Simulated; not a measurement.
# Zero-point energy, heat capacity and entropy of ScHg at 50 K from the phonons of a 2×2×2 mesh

A supercell of eight primitive cells is often the largest one can afford for phonons. I want to know whether its frequencies suffice for the vibrational thermodynamics of ScHg at 50 K, or whether the missing wavevectors spoil them. With two atoms in the cell, the space group Pm-3m fixes the CsCl structure, so the supercell holds 16 atoms and has 48 modes.

## From the zone integral to four points

In a harmonic crystal the modes are independent, and each thermodynamic function is an average over the Brillouin zone. For n atoms in the cell, the value per atom is

F = (1/n) ⟨Σⱼ f(ωⱼ(q))⟩

I replace the average by a sum over the eight points of the mesh. These are exactly the wavevectors that fold onto the zone centre of the supercell. Cubic symmetry leaves four distinct points i, with w points in each star:

F ≈ (1/8n) Σᵢ wᵢ Σⱼ f(ωⱼ(qᵢ))

With x = ħω/(k_B T), one mode contributes

zero-point energy: ħω/2

heat capacity: k_B x²eˣ/(eˣ − 1)²

entropy: k_B [x/(eˣ − 1) − ln(1 − e⁻ˣ)]

| quantity | symbol | value | unit | origin |
| --- | --- | --- | --- | --- |
| temperature | T | 50 | K | chosen condition |
| atoms in the cell | n | 2 | – | from the cell |

Constants: 0.12398 meV per cm⁻¹; R = 8.3145 J/(mol K).

Computed frequencies (cm⁻¹) at the irreducible points of the 2×2×2 mesh; q in units of the reciprocal lattice vectors; no macroscopic field at q = 0, where the three acoustic modes are set to zero (computed: unnamed code, DFT PBEsol, scalar-relativistic, plane waves, PAW; PAW set soft_1):

| q | points in the star | mode 1 | mode 2 | mode 3 | mode 4 | mode 5 | mode 6 |
| --- | --- | --- | --- | --- | --- | --- | --- |
| (0, 0, 0) | 1 | 0 | 0 | 0 | 146.2 | 146.2 | 146.2 |
| (0, 0, 0.5) | 3 | 60.65 | 60.65 | 70.99 | 158.6 | 158.6 | 218.3 |
| (0, 0.5, 0.5) | 3 | 26.31 | 26.31 | 57.85 | 116.6 | 213.6 | 213.6 |
| (0.5, 0.5, 0.5) | 1 | 62.65 | 62.65 | 62.65 | 190.5 | 190.5 | 190.5 |

The run behind these frequencies finds no gap. In a metal the electrons screen the macroscopic field, so the threefold optical mode at q = 0 is rightly left unsplit.

The runs behind the computed values (settings):

| task | program | k mesh | q mesh or supercell | cutoff | occupations | volume an atom (Å³) | gap on the mesh (eV) |
| --- | --- | --- | --- | --- | --- | --- | --- |
| phonons by linear response | unnamed code | 12×12×12 | 4×4×4 | 420 eV | methfessel-paxton 0.2 eV | 20.837 | none |

For wavenumbers in cm⁻¹, x = 1.4388 ν̃/T. The optical mode at the zone centre, for example, has x ≈ 4.2 and a heat capacity of about 0.27 k_B, to be counted three times. Treating every mode of non-zero frequency in this way gives the sums at each point.

Sums over the modes of non-zero frequency at each point, with x = 1.4388 ν̃/T (arithmetic):

| points in the star | Σ ν̃ (cm⁻¹) | Σ C/k_B | Σ S/k_B |
| --- | --- | --- | --- |
| 1 | 438.6 | 0.8146 | 0.2357 |
| 3 | 727.8 | 2.793 | 1.696 |
| 3 | 654.3 | 3.289 | 3.389 |
| 1 | 759.5 | 2.682 | 1.689 |

## The three sums

The zero-point energy needs no special care, since a mode of zero frequency simply adds nothing:

Z = ½ × 0.12398 × (438.6 + 3 × 727.8 + 3 × 654.3 + 759.5)/16 = 20.71 meV per atom

For the heat capacity I first drop the zero-frequency modes:

C′ = 8.3145 × (0.8146 + 3 × 2.793 + 3 × 3.289 + 2.682)/16 = 11.30 J/(mol K)

The moles here are moles of atoms. Dropping the three modes is a poor choice, because they stand for the eighth of the zone around q = 0, where the acoustic waves are soft and well excited. As x → 0 each mode's heat capacity tends to k_B, so I count them as classical:

C_V = 11.30 + 3 × 8.3145/16 = 12.86 J/(mol K)

The entropy allows no such limit, since it grows as −ln x. The true zone integral stays finite, because the volume element q² dq outweighs the logarithm, but a single point at q = 0 diverges. I leave the three modes out and scale the other 45 up to 48, which gives the missing modes the average entropy of the rest:

S = 8.3145 × (0.2357 + 3 × 1.696 + 3 × 3.389 + 1.689)/16 × 48/45 = 9.523 J/(mol K)

| step | symbol | value | unit |
| --- | --- | --- | --- |
| zero-point energy an atom | Z | 20.71 | meV |
| heat capacity a mole of atoms, zero-frequency modes dropped | C' | 11.30 | J/(mol K) |
| heat capacity with the three acoustic modes at q = 0 counted as classical | C_V | 12.86 | J/(mol K) |
| entropy a mole of atoms, renormalised to 3N modes | S | 9.523 | J/(mol K) |

## Against the dense mesh

The reference is a sum over a dense mesh, interpolated from the 4×4×4 mesh of the same PBEsol calculation. The comparison therefore tests the sampling and not the forces.

| quantity | by hand | reference | unit | hand value less reference |
| --- | --- | --- | --- | --- |
| zero-point energy, against the sum over a dense mesh interpolated from the 4×4×4 mesh | 20.71 | 21.38 (a) | meV | −0.67 (−3.1 %) |
| heat capacity without the zero-frequency modes, against the sum over a dense mesh interpolated from the 4×4×4 mesh | 11.30 | 12.45 (a) | J/(mol K) | −1.1 (−9.2 %) |
| heat capacity with them, against the sum over a dense mesh interpolated from the 4×4×4 mesh | 12.86 | 12.45 (a) | J/(mol K) | +0.41 (+3.3 %) |
| entropy, against the sum over a dense mesh interpolated from the 4×4×4 mesh | 9.523 | 9.573 (a) | J/(mol K) | −0.050 (−0.5 %) |

(a) Full calculation: unnamed code, DFT PBEsol, scalar-relativistic, plane waves, PAW; PAW set soft_1.

The zero-point energy is 3.1 % low and the heat capacity, with the acoustic modes counted, 3.3 % high. The entropy is only 0.5 % low, which is suspicious, as it had the crudest treatment.

To size the errors I need a typical acoustic frequency in the region around q = 0. That region reaches halfway to the zone boundary, where the acoustic modes lie between 26 and 71 cm⁻¹. I take roughly 40 cm⁻¹, or x ≈ 1.2.

- **Zero-point energy.** Three such modes would add about 0.5 meV per atom, most of the missing 0.67 meV.
- **Heat capacity.** Each mode would hold about 0.9 k_B instead of k_B. This lowers C_V by nearly 0.2 J/(mol K), somewhat less than half of the excess of 0.41.
- **Entropy.** Each mode would hold about 0.9 k_B, whereas the scaling gave it the average of about 0.4 k_B. The estimate should then be about 0.8 J/(mol K) too low, yet it is low by only 0.050.

A typical frequency of 30 or 50 cm⁻¹ would move the entropy deficit to about 1.2 or 0.5 J/(mol K), still far above the miss. The close entropy is thus a cancellation: the remaining modes must supply too much. What is left over in the other two quantities has the sign expected if those modes are sampled too low in frequency.

The main culprit is the doublet at 26.31 cm⁻¹ at (0, ½, ½). It is by far the lowest mode on the boundary points of the 2×2×2 mesh, which lets it speak for three eighths of the zone. In the full calculation, the lowest modes already lie well above 40 cm⁻¹ at the nearest points of the 4×4×4 mesh, one step away along a reciprocal axis. Along the face diagonals, however, only one mode of the pair rises like this. The other stays soft, both halfway to the zone centre and halfway to other points of the same star. The doublet is thus the bottom of a soft valley and not an isolated dip. The small mesh errs by giving this whole share of the zone two very soft modes, where the valley has only one soft branch and the ground beside it none. That star supplies more than half of the entropy sum.

The doublet also limits what the entropy says about the real material. Since S depends only on x, a relative change of a frequency changes the mode's entropy by −C times that change. An error of 10 % in this soft pair, quite possible at this level of theory, shifts the mesh entropy by about 0.3 J/(mol K), several times the miss. The dense-mesh entropy is exposed in the same way, through the soft branch along the valley.

## Verdict and next step

The eight-cell supercell is good to about 3 % for the zero-point energy and the heat capacity at 50 K, provided the acoustic modes at q = 0 are counted in the latter. I would not rely on its entropy to better than about 10 %, despite the close hit. On cooling, the recipe fails: the three classical modes keep their 3R/16 down to T = 0, while the lattice heat capacity of a real crystal vanishes as T³.

Next I would sum directly over the 4×4×4 mesh, where q = 0 stands for only one sixty-fourth of the zone. The zero-point energy should rise and C_V should fall. In the entropy, the better-sampled long waves push up and the reduced weight of the soft doublet pushes down. With the frequencies of the full calculation the second effect wins: the same recipe gives a slightly lower entropy, further from the dense-mesh value, because the lucky cancellation is lost.

Wall times in the study that this comes from, which may hold more runs than are used here (PBEsol, ScHg, 2 atoms, k-mesh 12×12×12, cutoff 420 eV), all on 4 threads of Arm Neoverse V2, shared host:

| run | q-mesh | runs | wall time |
| --- | --- | --- | --- |
| cell relaxation | – | 2 | 3.1 to 3.4 s each |
| DFPT phonons | 4×4×4 | 1 | 4.4 min |

[Starting structures of one or more of these runs were taken from the Crystallography Open Database.]
